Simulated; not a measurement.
# Fermi-contact shifts in Li2FeP2O7

How far does Fe shift the 7Li, 31P and 17O resonances of Li2FeP2O7 at 320 K?

Method: DFT, PBEsol+U, plane-wave PAW, default files (PAW set soft_2), collinear spin, scalar-relativistic.

## 1. The starting structure

The cell holds 24 atoms: 2 Fe, 4 P, 14 O and 4 Li. Its edges and angles: a = 5.041 Å, b = 5.138 Å, c = 13.229 Å, α = 79.8°, β = 89.9°, γ = 60.6°.

The cell is a computed entry of the Materials Project; it need not be the form that is stable at ambient conditions. The atoms were relaxed beforehand at this level of theory at fixed cell, with all moments parallel.

## 2. All moments parallel

With all Fe moments parallel, the spin density at each nucleus is that of the fully magnetised paramagnet. A Hubbard U holds the open shell closer to the ion than the plain functional does, which changes how much spin reaches the ligands.

input.yaml

```yaml
crystal:
  lattice:
    - [5.0409651206, 0.0, 0.0]
    - [2.5191009897, 4.4780466179, 0.0]
    - [0.023896183, 2.6662413163, 12.9574888776]
  atoms:
    - { symbol: Fe, position: [0.0, 0.0, 0.0], spin: 4.0 }
    - { symbol: Fe, position: [0.5, 0.0, 0.5], spin: 4.0 }
    - { symbol: P, position: [0.2111834995, 0.5857166481, 0.6286343083] }
    - { symbol: P, position: [0.2978862601, 0.4139334373, 0.8716615275] }
    - { symbol: P, position: [0.7021137399, 0.5860665627, 0.1283384725] }
    - { symbol: P, position: [0.7888165005, 0.4142833519, 0.3713656917] }
    - { symbol: O, position: [0.6093855814, 0.1215490622, 0.8964406894] }
    - { symbol: O, position: [0.0389902619, 0.3650649411, 0.9140300642] }
    - { symbol: O, position: [0.5165143772, 0.6859763154, 0.4031463634] }
    - { symbol: O, position: [0.211173549, 0.4995867961, 0.7502068034] }
    - { symbol: O, position: [0.9035879268, 0.6341949674, 0.5867607395] }
    - { symbol: O, position: [0.2300738149, 0.8784255955, 0.6035442838] }
    - { symbol: O, position: [0.7015630991, 0.314162402, 0.0967830963] }
    - { symbol: O, position: [0.2984369009, 0.685837598, 0.9032169037] }
    - { symbol: O, position: [0.7699261851, 0.1215744045, 0.3964557162] }
    - { symbol: O, position: [0.0964120732, 0.3658050326, 0.4132392605] }
    - { symbol: O, position: [0.788826451, 0.5004132039, 0.2497931966] }
    - { symbol: O, position: [0.4834856228, 0.3140236846, 0.5968536366] }
    - { symbol: O, position: [0.9610097381, 0.6349350589, 0.0859699358] }
    - { symbol: O, position: [0.3906144186, 0.8784509378, 0.1035593106] }
    - { symbol: Li, position: [0.1211852544, 0.7310595942, 0.401436532] }
    - { symbol: Li, position: [0.3512307541, 0.2692596447, 0.0985039041] }
    - { symbol: Li, position: [0.6487692459, 0.7307403553, 0.9014960959] }
    - { symbol: Li, position: [0.8788147456, 0.2689404058, 0.598563468] }
magnetization:
  spin_polarized: true
kpoints:
  mp_grid: { grid: [6, 6, 2] }
scf:
  lower_state_search: "off"
  occupations: { method: fermi_dirac, width: 0.02 }
hamiltonian:
  xc: pbesol
  hubbard: [{ species: Fe, l: d, u_eff: 4 }]
output:
  efg:
    contact_densities: true
    quadrupole_moments_barn: { O: -0.02558, Li: -0.0401 }
  forces: false
  write_density: true
  write_potential: true
  elf: true
  volumetric_format: npy
```

Started as:

```bash
$ dft run input.yaml --threads 4 --pin off --max-ram 16384MiB --backend cpu --events-out ev --progress --plain --runs-dir out
```

Numbers of over 12 decimals in the logs are rounded to 6 here.

Log:

```text
[a pick of lines, long numbers rounded; other set-up, energy and force rows are left out]
Functional definition: PBEsol
Crystal: 24 atoms, lattice volume = 292.498 Å³
Basis set: ecut = 420 eV, 5759 PW (Γ)
Symmetry: 2 space group operations
Magnetic group: BNS 2.4 (UNI 4), of the structure as read, at distance tolerance 6.6e-5 Å
k-points: 40 of 72
Functional: x = pbesol(κ = 0.804, μ = 0.123457), c = pbesol(β = 0.046)
SCF iter   1: F=—  HF=-20570.286648 eV  |F-HF|=—  |Δ(HF+E_count)|=         —  Δρ=3.03e-1 (↑9.48e-2 ↓3.03e-1)  dr2=5.82e2  dr2_m=3.84e1  M=0.000 μB ∫|m|=0.596 μB  β_m=0.30  ethr=3.10e-3  ⟨swp⟩=7.0  Hψ=38092  notcnv=0  defer=284
preconditioner: auto → Resta (q_TF=auto, 2.435 Å⁻¹)  ε∞=3.3  [insulator: Δε(μ)=0.558 eV  Ē_g=15.827 eV  σ=0.020 eV  W_gap=1.00  n_scr=58 (ndim 8)  ℏωp=24.2 eV  f_vac=0.111  D(μ)=0.00/eV (n_scr^D=0)  ε∞_Penn≈3.3]
SCF iter   2: F=—  HF=-20558.675981 eV  |F-HF|=—  |Δ(HF+E_count)|=    1.16e1  Δρ=1.19e-1 (↑1.07e-1 ↓1.19e-1)  dr2=1.24e2  dr2_m=4.66e-1  M=9.809 μB ∫|m|=9.899 μB  β_m=0.30  ethr=3.10e-3  ⟨swp⟩=7.6  Hψ=25901  notcnv=0  defer=1451
preconditioner: auto → Kerker (q_TF=auto, 2.435 Å⁻¹)  [metal: Δε(μ)=0.011 eV  Ē_g=12.707 eV  σ=0.020 eV  W_gap=0.14  n_scr=58 (ndim 8)  ℏωp=21.3 eV  f_vac=0.113  D(μ)=3.95/eV (n_scr^D=22)]
SCF iter   3: F=—  HF=-20535.711211 eV  |F-HF|=—  |Δ(HF+E_count)|=    2.30e1  Δρ=4.92e-2 (↑4.24e-2 ↓4.92e-2)  dr2=1.77e1  dr2_m=2.69e-1  M=8.255 μB ∫|m|=8.275 μB  β_m=0.30  ethr=3.10e-3  ⟨swp⟩=5.3  Hψ=18321  notcnv=0  defer=1506
SCF iter   4: F=—  HF=-20533.338517 eV  |F-HF|=—  |Δ(HF+E_count)|=    2.37e0  Δρ=3.41e-2 (↑2.53e-2 ↓3.41e-2)  dr2=5.18e0  dr2_m=6.61e-1  M=8.000 μB ∫|m|=8.010 μB  β_m=0.30  ethr=3.10e-3  ⟨swp⟩=4.0  Hψ=17408  notcnv=0  defer=1619
SCF iter   5: F=—  HF=-20533.507475 eV  |F-HF|=—  |Δ(HF+E_count)|=   1.69e-1  Δρ=2.29e-2 (↑1.22e-2 ↓2.29e-2)  dr2=1.80e0  dr2_m=3.73e-1  M=8.000 μB ∫|m|=8.023 μB  β_m=0.50  ethr=3.10e-3  ⟨swp⟩=2.6  Hψ=14023  notcnv=0  defer=1646
SCF iter   6: F=—  HF=-20534.548552 eV  |F-HF|=—  |Δ(HF+E_count)|=    1.04e0  Δρ=7.71e-3 (↑5.12e-3 ↓7.71e-3)  dr2=6.44e-1  dr2_m=3.47e-2  M=8.000 μB ∫|m|=8.031 μB  β_m=0.57  ethr=1.21e-3  ⟨swp⟩=3.0  Hψ=11362  notcnv=0  defer=1626
SCF iter   7: F=—  HF=-20534.599701 eV  |F-HF|=—  |Δ(HF+E_count)|=   5.11e-2  Δρ=2.45e-3 (↑2.45e-3 ↓2.32e-3)  dr2=2.95e-1  dr2_m=1.28e-3  M=8.000 μB ∫|m|=8.035 μB  β_m=0.67  ethr=4.35e-4  ⟨swp⟩=3.0  Hψ=13680  notcnv=0  defer=1623
SCF iter   8: F=—  HF=-20534.591398 eV  |F-HF|=—  |Δ(HF+E_count)|=   8.30e-3  Δρ=1.75e-3 (↑1.64e-3 ↓1.75e-3)  dr2=1.72e-1  dr2_m=3.64e-4  M=8.000 μB ∫|m|=8.036 μB  β_m=0.84  ethr=1.99e-4  ⟨swp⟩=2.8  Hψ=8423  notcnv=0  defer=1622
SCF iter   9: F=—  HF=-20534.601954 eV  |F-HF|=—  |Δ(HF+E_count)|=   1.06e-2  Δρ=1.29e-3 (↑1.29e-3 ↓1.18e-3)  dr2=3.47e-2  dr2_m=1.19e-4  M=8.000 μB ∫|m|=8.035 μB  β_m=0.86  ethr=1.16e-4  ⟨swp⟩=3.8  Hψ=10693  notcnv=0  defer=1622
SCF iter  10: F=—  HF=-20534.609511 eV  |F-HF|=—  |Δ(HF+E_count)|=   7.56e-3  Δρ=8.44e-4 (↑8.44e-4 ↓7.35e-4)  dr2=9.42e-3  dr2_m=1.15e-4  M=8.000 μB ∫|m|=8.035 μB  β_m=0.82  ethr=2.35e-5  ⟨swp⟩=4.0  Hψ=14013  notcnv=0  defer=1622
[...]
SCF iter  20: F=—  HF=-20534.613550 eV  |F-HF|=—  |Δ(HF+E_count)|=   9.28e-6  Δρ=1.86e-5 (↑7.82e-6 ↓1.86e-5)  dr2=1.47e-6  dr2_m=2.13e-7  M=8.000 μB ∫|m|=8.035 μB  β_m=0.99  ethr=3.34e-9  ⟨swp⟩=2.5  Hψ=12704  notcnv=0  defer=1621
SCF iter  21: F=—  HF=-20534.613552 eV  |F-HF|=—  |Δ(HF+E_count)|=   1.66e-6  Δρ=1.51e-5 (↑4.54e-6 ↓1.51e-5)  dr2=1.06e-6  dr2_m=1.36e-7  M=8.000 μB ∫|m|=8.035 μB  β_m=0.99  ethr=9.93e-10  ⟨swp⟩=2.5  Hψ=12691  notcnv=0  defer=1621
SCF iter  22: F=—  HF=-20534.613554 eV  |F-HF|=—  |Δ(HF+E_count)|=   2.42e-6  Δρ=1.45e-5 (↑9.68e-6 ↓1.45e-5)  dr2=1.11e-6  dr2_m=1.01e-7  M=8.000 μB ∫|m|=8.035 μB  β_m=1.00  ethr=7.19e-10  ⟨swp⟩=2.6  Hψ=12705  notcnv=0  defer=1621
SCF iter  23: F=—  HF=-20534.613557 eV  |F-HF|=—  |Δ(HF+E_count)|=   2.16e-6  Δρ=1.28e-5 (↑5.76e-6 ↓1.28e-5)  dr2=6.14e-7  dr2_m=8.93e-8  M=8.000 μB ∫|m|=8.035 μB  β_m=1.00  ethr=7.19e-10  ⟨swp⟩=2.7  Hψ=12984  notcnv=0  defer=1621
SCF iter  24: F=—  HF=-20534.613558 eV  |F-HF|=—  |Δ(HF+E_count)|=   1.18e-6  Δρ=1.13e-5 (↑3.21e-6 ↓1.13e-5)  dr2=2.91e-7  dr2_m=8.05e-8  M=8.000 μB ∫|m|=8.035 μB  β_m=1.00  ethr=4.15e-10  ⟨swp⟩=2.1  Hψ=12757  notcnv=0  defer=1621
SCF iter  25: F=—  HF=-20534.613560 eV  |F-HF|=—  |Δ(HF+E_count)|=   1.88e-6  Δρ=1.12e-5 (↑4.17e-6 ↓1.12e-5)  dr2=2.24e-7  dr2_m=7.66e-8  M=8.000 μB ∫|m|=8.035 μB  β_m=1.00  ethr=1.97e-10  ⟨swp⟩=3.0  Hψ=13474  notcnv=0  defer=1621
SCF iter  26: F=—  HF=-20534.613560 eV  |F-HF|=—  |Δ(HF+E_count)|=   8.65e-7  Δρ=1.01e-5 (↑3.21e-6 ↓1.01e-5)  dr2=1.53e-7  dr2_m=6.40e-8  M=8.000 μB ∫|m|=8.035 μB  β_m=1.00  ethr=1.51e-10  ⟨swp⟩=2.8  Hψ=12825  notcnv=0  defer=1621
SCF iter  27: F=—  HF=-20534.613563 eV  |F-HF|=—  |Δ(HF+E_count)|=   3.03e-6  Δρ=8.32e-6 (↑1.79e-6 ↓8.32e-6)  dr2=9.04e-8  dr2_m=4.45e-8  M=8.000 μB ∫|m|=8.035 μB  β_m=1.00  ethr=6.76e-11  ⟨swp⟩=15.4  Hψ=55327  notcnv=0
SCF iter  28: F=—  HF=-20534.613565 eV  |F-HF|=—  |Δ(HF+E_count)|=   1.36e-6  Δρ=7.18e-6 (↑1.81e-6 ↓7.18e-6)  dr2=8.91e-8  dr2_m=3.25e-8  M=8.000 μB ∫|m|=8.035 μB  β_m=1.00  ethr=6.11e-11  ⟨swp⟩=4.7  Hψ=26457  notcnv=0
[...]
atom   6  P  V_zz =    +5.261171   η = 0.1396   by run symmetry: allowed
            electrostatic potential = -1487.624760 V   contact ρ = 15949.543045 e/Å³   contact ρ_s (e/Å³): all electrons +0.236732, valence +0.232409
  atom   7  O  V_zz =    +8.896811   η = 0.2625   by run symmetry: allowed   C_q = -5.5029 MHz
            electrostatic potential = -618.982953 V   contact ρ = 2142.404004 e/Å³   contact ρ_s (e/Å³): all electrons +0.422566, valence +0.450117
  atom   8  O  V_zz =    +9.208801   η = 0.3488   by run symmetry: allowed   C_q = -5.6958 MHz
            electrostatic potential = -619.027597 V   contact ρ = 2142.170582 e/Å³   contact ρ_s (e/Å³): all electrons +0.432997, valence +0.461902
  atom   9  O  V_zz =    +8.962964   η = 0.3053   by run symmetry: allowed   C_q = -5.5438 MHz
            electrostatic potential = -619.081175 V   contact ρ = 2142.444481 e/Å³   contact ρ_s (e/Å³): all electrons +0.414755, valence +0.439746
  atom  10  O  V_zz =   +15.015170   η = 0.0427   by run symmetry: allowed   C_q = -9.2872 MHz
            electrostatic potential = -617.781628 V   contact ρ = 2139.536637 e/Å³   contact ρ_s (e/Å³): all electrons +0.111383, valence +0.120194
  atom  11  O  V_zz =    +9.196658   η = 0.3456   by run symmetry: allowed   C_q = -5.6883 MHz
            electrostatic potential = -619.023929 V   contact ρ = 2142.183221 e/Å³   contact ρ_s (e/Å³): all electrons +0.430590, valence +0.459073
  atom  12  O  V_zz =    +8.905717   η = 0.2651   by run symmetry: allowed   C_q = -5.5084 MHz
            electrostatic potential = -618.973259 V   contact ρ = 2142.393801 e/Å³   contact ρ_s (e/Å³): all electrons +0.419701, valence +0.447378
  atom  13  O  V_zz =    +8.962836   η = 0.3048   by run symmetry: allowed   C_q = -5.5437 MHz
            electrostatic potential = -619.085158 V   contact ρ = 2142.449153 e/Å³   contact ρ_s (e/Å³): all electrons +0.417411, valence +0.442399
  atom  14  O  V_zz =    +8.962836   η = 0.3048   by run symmetry: allowed   C_q = -5.5437 MHz
            electrostatic potential = -619.085158 V   contact ρ = 2142.449153 e/Å³   contact ρ_s (e/Å³): all electrons +0.417411, valence +0.442399
  atom  15  O  V_zz =    +8.905717   η = 0.2651   by run symmetry: allowed   C_q = -5.5084 MHz
            electrostatic potential = -618.973259 V   contact ρ = 2142.393801 e/Å³   contact ρ_s (e/Å³): all electrons +0.419701, valence +0.447378
  atom  16  O  V_zz =    +9.196658   η = 0.3456   by run symmetry: allowed   C_q = -5.6883 MHz
            electrostatic potential = -619.023929 V   contact ρ = 2142.183221 e/Å³   contact ρ_s (e/Å³): all electrons +0.430590, valence +0.459073
  atom  17  O  V_zz =   +15.015170   η = 0.0427   by run symmetry: allowed   C_q = -9.2872 MHz
            electrostatic potential = -617.781628 V   contact ρ = 2139.536637 e/Å³   contact ρ_s (e/Å³): all electrons +0.111383, valence +0.120194
  atom  18  O  V_zz =    +8.962964   η = 0.3053   by run symmetry: allowed   C_q = -5.5438 MHz
            electrostatic potential = -619.081175 V   contact ρ = 2142.444481 e/Å³   contact ρ_s (e/Å³): all electrons +0.414755, valence +0.439746
  atom  19  O  V_zz =    +9.208801   η = 0.3488   by run symmetry: allowed   C_q = -5.6958 MHz
            electrostatic potential = -619.027597 V   contact ρ = 2142.170582 e/Å³   contact ρ_s (e/Å³): all electrons +0.432997, valence +0.461902
  atom  20  O  V_zz =    +8.896811   η = 0.2625   by run symmetry: allowed   C_q = -5.5029 MHz
            electrostatic potential = -618.982953 V   contact ρ = 2142.404004 e/Å³   contact ρ_s (e/Å³): all electrons +0.422566, valence +0.450117
  atom  21  Li V_zz =    +0.339688   η = 0.0930   by run symmetry: allowed   C_q = -0.3294 MHz
            electrostatic potential = -167.336227 V   contact ρ = 93.059491 e/Å³   contact ρ_s (e/Å³): all electrons +0.002176, valence +0.002162
  atom  22  Li V_zz =    +0.339647   η = 0.0990   by run symmetry: allowed   C_q = -0.3293 MHz
            electrostatic potential = -167.336492 V   contact ρ = 93.058715 e/Å³   contact ρ_s (e/Å³): all electrons +0.002254, valence +0.002239
  atom  23  Li V_zz =    +0.339647   η = 0.0990   by run symmetry: allowed   C_q = -0.3293 MHz
            electrostatic potential = -167.336492 V   contact ρ = 93.058715 e/Å³   contact ρ_s (e/Å³): all electrons +0.002254, valence +0.002239
  atom  24  Li V_zz =    +0.339688   η = 0.0930   by run symmetry: allowed   C_q = -0.3294 MHz
            electrostatic potential = -167.336227 V   contact ρ = 93.059491 e/Å³   contact ρ_s (e/Å³): all electrons +0.002176, valence +0.002162
--- Band table (eV; the first three rows and the last of 80) ---
  k-point 0 ↑: bands = ["-83.6154", "-83.5947", "-50.8908", "-50.8698", "-49.2466", "-49.2274", "-49.2207", "-49.1998", "-38.8054", "-38.8052", "-38.8045", "-38.8043", "-17.6973", "-17.6191", "-16.5751", "-16.3311", "-15.1980", "-14.9905", "-14.3078", "-14.2905", "-14.2433", "-14.2214", "-14.2014", "-14.1969", "-14.1501", "-14.1431", "-7.1467", "-6.8559", "-3.9263", "-3.5204", "-2.9514", "-2.8511", "-2.7272", "-2.606 [...]
  k-point 1 ↑: bands = ["-83.6154", "-83.5947", "-50.8908", "-50.8698", "-49.2466", "-49.2274", "-49.2207", "-49.1998", "-38.8054", "-38.8052", "-38.8045", "-38.8043", "-17.6610", "-17.6604", "-16.4590", "-16.4572", "-15.0879", "-15.0858", "-14.2996", "-14.2987", "-14.2383", "-14.2354", "-14.1950", "-14.1917", "-14.1490", "-14.1473", "-7.0090", "-7.0074", "-3.7233", "-3.7224", "-2.8923", "-2.8920", "-2.6589", "-2.657 [...]
  k-point 2 ↑: bands = ["-83.6154", "-83.5947", "-50.8908", "-50.8698", "-49.2466", "-49.2274", "-49.2207", "-49.1998", "-38.8053", "-38.8052", "-38.8046", "-38.8044", "-17.6841", "-17.6197", "-16.5408", "-16.3384", "-15.1724", "-15.0003", "-14.3120", "-14.2951", "-14.2529", "-14.2426", "-14.2116", "-14.2016", "-14.1839", "-14.1716", "-7.1054", "-6.8835", "-3.8289", "-3.6251", "-2.9312", "-2.9272", "-2.6317", "-2.589 [...]
  k-point 39 ↓: bands = ["-79.3623", "-79.3423", "-46.0451", "-46.0252", "-45.4252", "-45.4116", "-45.4068", "-45.3914", "-38.8045", "-38.8042", "-38.8042", "-38.8041", "-17.6098", "-17.5935", "-16.3600", "-16.3084", "-15.0320", "-14.9914", "-14.4015", "-14.3330", "-14.2882", "-14.2366", "-14.1990", "-14.1605", "-14.1457", "-14.1111", "-6.9158", "-6.8688", "-3.4171", "-3.3392", "-2.7733", "-2.5891", "-2.4020", "-2.23 [...]
Occupation matrices written to <dir>
[key lines of the parts left out:]
SCF converged after 29 iterations
Magnetization: 8.0000 μB (78.0000 up, 70.0000 down)
Free energy (F): -20534.613566 eV
Fermi energy:    6.172572 eV
```

Elapsed: 2.6 min, on 4 threads of Arm Neoverse V1, shared host; peak memory 2.4 GiB.

The cell holds 8.00 μB on 2 Fe, so S = 2.00. The contact field is B = (2μ₀/3) μB ρ_s, 7.769 T for 1 e/Å³, and A_iso = γB/(2πS) sums over all ions. The valence part leaves out the polarisation of the shells that the files keep in the core (H has none; for Li and Na most or all inner electrons count as valence):

```csv
site,atom,atoms in cell,links to Fe,field (T),valence part (T),A_iso (MHz)
Li(1),21,2,3 Fe through links of 101 to 108° (3),0.0169,0.0168,0.140
Li(2),22,2,3 Fe through links of 101 to 108° (3),0.0175,0.0174,0.145
P(1),3,2,3 Fe through links of 131 to 136° (3),1.84,1.81,15.9
P(2),4,2,3 Fe through links of 131 to 137° (3),1.86,1.82,16.0
O(1),7,2,bonded to 1 Fe at 2.16 Å,3.28,3.50,-9.48
O(2),8,2,bonded to 1 Fe at 2.11 Å,3.36,3.59,-9.71
O(3),9,2,bonded to 1 Fe at 2.20 Å,3.22,3.42,-9.30
O(4),10,2,no Fe within 3.2 Å,0.865,0.934,-2.50
O(5),11,2,bonded to 1 Fe at 2.12 Å,3.35,3.57,-9.66
O(6),12,2,bonded to 1 Fe at 2.15 Å,3.26,3.48,-9.41
O(7),13,2,bonded to 1 Fe at 2.20 Å,3.24,3.44,-9.36
```

Spin density in the ac plane at fractional y = 0.269, with atoms of O and Li within 0.2 Å of it.

Ten even steps from '_' (-0.08 × 1e-2 e/Å³) to '@' (4.66 × 1e-2 e/Å³), each cell a mean:
```
__________________..==%%@@--
..++--______________..==--__
..::..____..____..__________
________......______________
____________________________
____________________________
____________________________
____________________________
____________..::____________
__________..%%@@::__________
____________..::____________
________::++==..____________
________++@@##--____________
..====__..==--..____________
__..::____________..____..__
____________________......__
____________________________
____________________________
____________________________
____________________________
__________________..::..____
__________________--@@**____
__________________..::..____
____________________::++++::
```
Columns run along a (5.0 Å), rows up along c (13.2 Å). Atoms in or near the plane, at fractional coordinates: O at (0.70, 0.10), O at (0.48, 0.60), Li at (0.35, 0.10), Li at (0.88, 0.60).

[end of part 1 of 2]

[Logs are printed without paths, hosts, clocks, repeated set-up lines and the standing remarks that a program may print on its own settings, such as how far it seeks lower states.]

[Hosts, paths, dates, database ids (printed as entryN), source tags and the programs' standing remarks are cut or masked in the printed files.]
